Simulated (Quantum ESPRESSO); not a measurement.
# Collinear magnetic orders of BaMn2Sb2 with Quantum ESPRESSO, part 2 of 2

A self-consistent run ends on one state, which hangs on the start. Several orders of BaMn2Sb2 are started in Quantum ESPRESSO and their energies compared.

Quantum ESPRESSO 7.5; PBE; plane waves with GBRV 1.5 PBE potentials, no spin-orbit coupling.

So far, absolute magnetization (μB): step 2 (run 1 (ferro ++)) 8.08; step 3 (antiferromagnetic, Kohn–Sham states 45, start moments [0.0 …) 8.22.

**4. Run 3 (no spin polarisation)**

Input file pw.py:

```python
from ase import Atoms
from ase.calculators.espresso import Espresso, EspressoProfile

atoms = Atoms(['Ba', 'Mn', 'Mn', 'Sb', 'Sb'],
    cell=[[-2.265153, 2.265153, 6.471912],
         [2.265153, -2.265153, 6.471912],
         [2.265153, 2.265153, -6.471912]],
    scaled_positions=[[0.0, 0.0, 0.0],
         [0.75, 0.25, 0.5],
         [0.25, 0.75, 0.5],
         [0.636233, 0.636233, 0.0],
         [0.363767, 0.363767, 0.0]],
    pbc=True)
input_data = {
    'control': {'calculation': 'scf', 'prefix': 'pwscf', 'outdir': './tmp', 'disk_io': 'nowf'},
    'system': {'ecutwfc': 40.0, 'ecutrho': 280.0, 'nbnd': 45, 'occupations': 'smearing', 'smearing': 'fd', 'degauss': 0.00999582},
    'electrons': {'conv_thr': 1e-08, 'electron_maxstep': 150, 'mixing_beta': 0.3},
}
atoms.calc = Espresso(
    profile=EspressoProfile(command='mpirun -n 4 pw.x -nk 4', pseudo_dir='pseudo'),
    pseudopotentials={'Sb': 'sb_pbe_v1.4.uspp.F.UPF', 'Mn': 'mn_pbe_v1.5.uspp.F.UPF', 'Ba': 'ba_pbe_v1.uspp.F.UPF'},
    input_data=input_data,
    kpts=(8, 8, 8),
    koffset=(0, 0, 0))
atoms.get_potential_energy()
energy = atoms.calc.results['free_energy']
print(f'free energy: {energy:.6f} eV')
```

Started as:

```bash
$ OMP_NUM_THREADS=1 python3 pw.py > pw.log
```

The log of the run:

```text
     [... lines left out ...]
free energy: -11736.105940 eV
--- espresso.pwo ---
Program PWSCF v.7.5 starts
     [... lines left out ...]
     number of atoms/cell      =            5
     [... lines left out ...]
     number of electrons       =        70.00
     number of Kohn-Sham states=           45
     kinetic-energy cutoff     =      40.0000  Ry
     charge density cutoff     =     280.0000  Ry
     scf convergence threshold =      1.0E-08
     [... lines left out ...]
     16 Sym. Ops., with inversion, found
     [... lines left out ...]
     number of k points=    59  Fermi-Dirac smearing, width (Ry)=  0.0100
     [... lines left out ...]
     iteration # 15     ecut=    40.00 Ry     beta= 0.30
     [... lines left out ...]
     the Fermi energy is    10.4792 ev
!    total energy              =    -862.58795202 Ry
     estimated scf accuracy    <          6.6E-09 Ry
     smearing contrib. (-TS)   =      -0.04391505 Ry
     [... lines left out ...]
     convergence has been achieved in  15 iterations
```

It took 2.7 min on 4 MPI ranks of AMD EPYC 7R43, shared host; peak memory 1.1 GiB; 11 min of CPU time.

This step gave:

```yaml
smearing_term_ts: 0.5975 eV
final_state: non-magnetic (no spin polarisation)
```

**5. What a mistake does**

As a test, an input with a fault in it is run.

Input file pw.in:

```
&CONTROL
  calculation = 'scf'
  prefix = 'pwscf'
  outdir = './tmp'
  pseudo_dir = './pseudo'
  disk_io = 'nowf'
/
&SYSTEM
  ibrav = 0
  nat = 5
  ntyp = 3
  ecutwfc = 40
  ecutrho = 280
  nbnd = 49
  occupations = 'smearing'
  smearing = 'fd'
  degauss = 0.00999582
  nspin = 2
  starting_magnetization(1) = 0
  starting_magnetization(2) = 0.2333
  starting_magnetization(3) = 0
/
&ELECTRONS
  conv_thr = 1d-08
  electron_maxstep = 100
  mixing_beta = 0.3
/
ATOMIC_SPECIES
Ba    137.3270 ba_pbe_v1.uspp.F.UPF
Mn     54.9380 mn_pbe_v1.5.uspp.F.UPF
Sb    121.7600 sb_pbe_v1.4.uspp.F.UPF
CELL_PARAMETERS angstrom
  -2.2651530000    2.2651530000    6.4719120000
   2.2651530000   -2.2651530000    6.4719120000
   2.2651530000    2.2651530000   -6.4719120000
ATOMIC_POSITIONS crystal
Ba      0.0000000000    0.0000000000    0.0000000000
Mn      0.7500000000    0.2500000000    0.5000000000
Mn      0.2500000000    0.7500000000    0.5000000000
Sb      0.6362330000    0.6362330000    0.0000000000
Sb      0.3637670000    0.3637670000    0.0000000000
K_POINTS automatic
8 8 8 0 0 0
HUBBARD {ortho-atomic}
U Mn-3d 25.0000
```

Started as:

```bash
$ OMP_NUM_THREADS=1 mpirun -n 4 pw.x -nk 4 -in pw.in > pw.out
```

The log of the run:

```text
[banner, memory and clock lines left out]
Program PWSCF v.7.5 starts

     Message from routine setup:
     using ibrav=0 with symmetry is DISCOURAGED, use correct ibrav instead

     bravais-lattice index     =            0
     lattice parameter (alat)  =      13.6463  a.u.
     unit-cell volume          =     896.3637 (a.u.)^3
     number of atoms/cell      =            5
     number of atomic types    =            3
     number of electrons       =        70.00
     number of Kohn-Sham states=           49
     kinetic-energy cutoff     =      40.0000  Ry
     charge density cutoff     =     280.0000  Ry
     scf convergence threshold =      1.0E-08
     mixing beta               =       0.3000
     number of iterations used =            8  plain     mixing
     Exchange-correlation=  SLA  PW   PBX  PBC
                           (   1   4   3   4   0   0   0)
     Hubbard projectors: ortho-atomic
     Hubbard parameters of DFT+U (Dudarev formulation) in eV:
     U(Mn-3d) = 25.0000

     Internal variables: lda_plus_u =T, lda_plus_u_kind = 0

     Internal variables: orbital_resolved =F, hub_pot_fix =F, apply_U = F

     [... lines left out ...]
     PseudoPot. # 1 for Ba read from file:
     ba_pbe_v1.uspp.F.UPF
     Pseudo is Ultrasoft + core correction, Zval = 10.0

     PseudoPot. # 2 for Mn read from file:
     mn_pbe_v1.5.uspp.F.UPF
     Pseudo is Ultrasoft + core correction, Zval = 15.0

     PseudoPot. # 3 for Sb read from file:
     sb_pbe_v1.4.uspp.F.UPF
     Pseudo is Ultrasoft + core correction, Zval = 15.0

     atomic species   valence    mass     pseudopotential
     Ba               10.00   137.32700     Ba( 1.00)
     Mn               15.00    54.93800     Mn( 1.00)
     Sb               15.00   121.76000     Sb( 1.00)

     Starting magnetic structure
     atomic species   magnetization
     Ba              0.000
     Mn              0.233
     Sb              0.000

     16 Sym. Ops., with inversion, found

   Cartesian axes

     site n.     atom                  positions (alat units)
         1        Ba     tau(   1) = (   0.0000000   0.0000000   0.0000000  )
         2        Mn     tau(   2) = (   0.0000000   0.3136757   0.4481113  )
         3        Mn     tau(   3) = (   0.3136757   0.0000000   0.4481113  )
         4        Sb     tau(   4) = (  -0.0000000  -0.0000000   1.1404129  )
         5        Sb     tau(   5) = (  -0.0000000  -0.0000000   0.6520325  )

     number of k points=    59  Fermi-Dirac smearing, width (Ry)=  0.0100

     Dense  grid:    70853 G-vectors     FFT dimensions: (  75,  75,  75)

     Smooth grid:    30689 G-vectors     FFT dimensions: (  60,  60,  60)

     Check: negative core charge=   -0.000022
     Generating pointlists ...
     new r_m :   0.2089 (alat units)  2.8504 (a.u.) for type    1
     new r_m :   0.1543 (alat units)  2.1060 (a.u.) for type    2
     new r_m :   0.1543 (alat units)  2.1060 (a.u.) for type    3

     Initial potential from superposition of free atoms

     starting charge      66.9848, renormalised to      70.0000

     negative rho (up, down):  5.002E-02 5.003E-02

     STARTING HUBBARD OCCUPATIONS:

     =================== HUBBARD OCCUPATIONS ===================
     ------------------------ ATOM    2 ------------------------
     Tr[ns(  2)] (up, down, total) =   5.00000  0.00000  5.00000
     Atomic magnetic moment for atom   2 =   5.00000
     [... lines left out ...]
     ------------------------ ATOM    3 ------------------------
     Tr[ns(  3)] (up, down, total) =   5.00000  0.00000  5.00000
     Atomic magnetic moment for atom   3 =   5.00000
     [... lines left out ...]
     Number of occupied Hubbard levels =   10.0000

     Atomic wfc used for Hubbard projectors are orthogonalized

     Starting wfcs are   57 randomized atomic wfcs

     Self-consistent Calculation

     iteration #  1     ecut=    40.00 Ry     beta= 0.30
     Davidson diagonalization with overlap
     ethr =  1.00E-02,  avg # of iterations =  6.3

     =================== HUBBARD OCCUPATIONS ===================
     ------------------------ ATOM    2 ------------------------
     Tr[ns(  2)] (up, down, total) =   4.88323  0.03229  4.91551
     Atomic magnetic moment for atom   2 =   4.85094
     [... lines left out ...]
     ------------------------ ATOM    3 ------------------------
     Tr[ns(  3)] (up, down, total) =   4.88323  0.03229  4.91551
     Atomic magnetic moment for atom   3 =   4.85094
     [... lines left out ...]
     Number of occupied Hubbard levels =    9.8310

     negative rho (up, down):  4.692E-02 4.690E-02

     total energy              =    -861.98409550 Ry
     estimated scf accuracy    <       2.89514803 Ry

     total magnetization       =     9.67 Bohr mag/cell
     absolute magnetization    =    10.05 Bohr mag/cell

     [... further iterations left out ...]

     iteration # 11     ecut=    40.00 Ry     beta= 0.30
     Davidson diagonalization with overlap
     ethr =  5.17E-11,  avg # of iterations =  4.0

     negative rho (up, down):  4.310E-02 4.400E-02

     Magnetic moment per site  (integrated on atomic sphere of radius R)
     atom   1 (R=0.209)  charge=  8.2076  magn= -0.0036
     atom   2 (R=0.154)  charge= 13.3451  magn=  4.7486
     atom   3 (R=0.154)  charge= 13.3451  magn=  4.7486
     atom   4 (R=0.154)  charge= 12.4019  magn= -0.0712
     atom   5 (R=0.154)  charge= 12.4019  magn= -0.0712

     End of self-consistent calculation

     =================== HUBBARD OCCUPATIONS ===================
     ------------------------ ATOM    2 ------------------------
     Tr[ns(  2)] (up, down, total) =   4.98569  0.04053  5.02622
     Atomic magnetic moment for atom   2 =   4.94516
     [... lines left out ...]
     ------------------------ ATOM    3 ------------------------
     Tr[ns(  3)] (up, down, total) =   4.98569  0.04053  5.02622
     Atomic magnetic moment for atom   3 =   4.94516
     [... lines left out ...]
     Number of occupied Hubbard levels =   10.0524

     Number of k-points >= 100: set verbosity='high' to print the bands.

     the Fermi energy is    11.6955 ev

!    total energy              =    -862.28191256 Ry
     estimated scf accuracy    <          5.8E-09 Ry
     smearing contrib. (-TS)   =      -0.00297522 Ry
     internal energy E=F+TS    =    -862.27893734 Ry

     The total energy is F=E-TS. E is the sum of the following terms:
     one-electron contribution =    -525.69435357 Ry
     hartree contribution      =     293.44223933 Ry
     xc contribution           =    -169.69025444 Ry
     ewald contribution        =    -460.43659025 Ry
     Hubbard energy            =       0.10002159 Ry

     total magnetization       =     9.92 Bohr mag/cell
     absolute magnetization    =    10.45 Bohr mag/cell

     convergence has been achieved in  11 iterations
```

Elapsed: 3.6 min, on 4 MPI ranks; peak memory 1.4 GiB.

The run converged, but its input is faulty, so its numbers are not to be trusted.

The fault in the input: an enormous U.

**6. The states side by side**

An order is kept where moments of 0.15 μB or more survive with the typed signs; meshes match where a doubled cell samples the same k points as the first cell.

Orders:

```csv
start,final state,typed order kept,energy over the lowest (meV a seeded atom),largest site moment (μB),net moment (μB a cell of the first run),mesh matched,CPU time (s)
ferro ++,ferromagnetic,yes,196.9,3.601,7.626,yes,1275
antiferro +-,antiferromagnetic,yes,0,3.669,0,yes,1252
no spin polarisation,non-magnetic,-,1106,0,0,yes,641.5
```

**7. What came out**

```json
{"lowest state found": "antiferromagnetic (from antiferro +-)", "largest site moment": "3.67 μB", "next state with moments": "ferromagnetic, 197 meV a seeded atom higher", "state without moments": "1106 meV a seeded atom higher"}
```

In words: Forming the moments gains more than four times the spread of the orders, as local moments do. The smearing terms TS of the orders run from 53 to 129 meV a seeded atom, so the differences would change at a smaller width: an order with a larger TS is lowered more by the smearing. This is the lowest of 3 collinear or spinless starts, no proof of the ground state. Energies are free energies at an electronic temperature of 1580 K, which lowers moments and differences where the moments are itinerant.

[Logs and program files are shortened in this print: banners, set-up blocks, solver, clock and traceback lines can be left out without a mark of their own.]

[Logs are printed without paths, hosts, clocks, repeated set-up lines and the standing remarks that a program may print on its own settings, such as how far it seeks lower states.]

[Hosts, paths, dates, database ids (printed as entryN), source tags and the programs' standing remarks are cut or masked in the printed files.]

[Where a cell is said to come from a database of computed structures, the database is the Materials Project.]
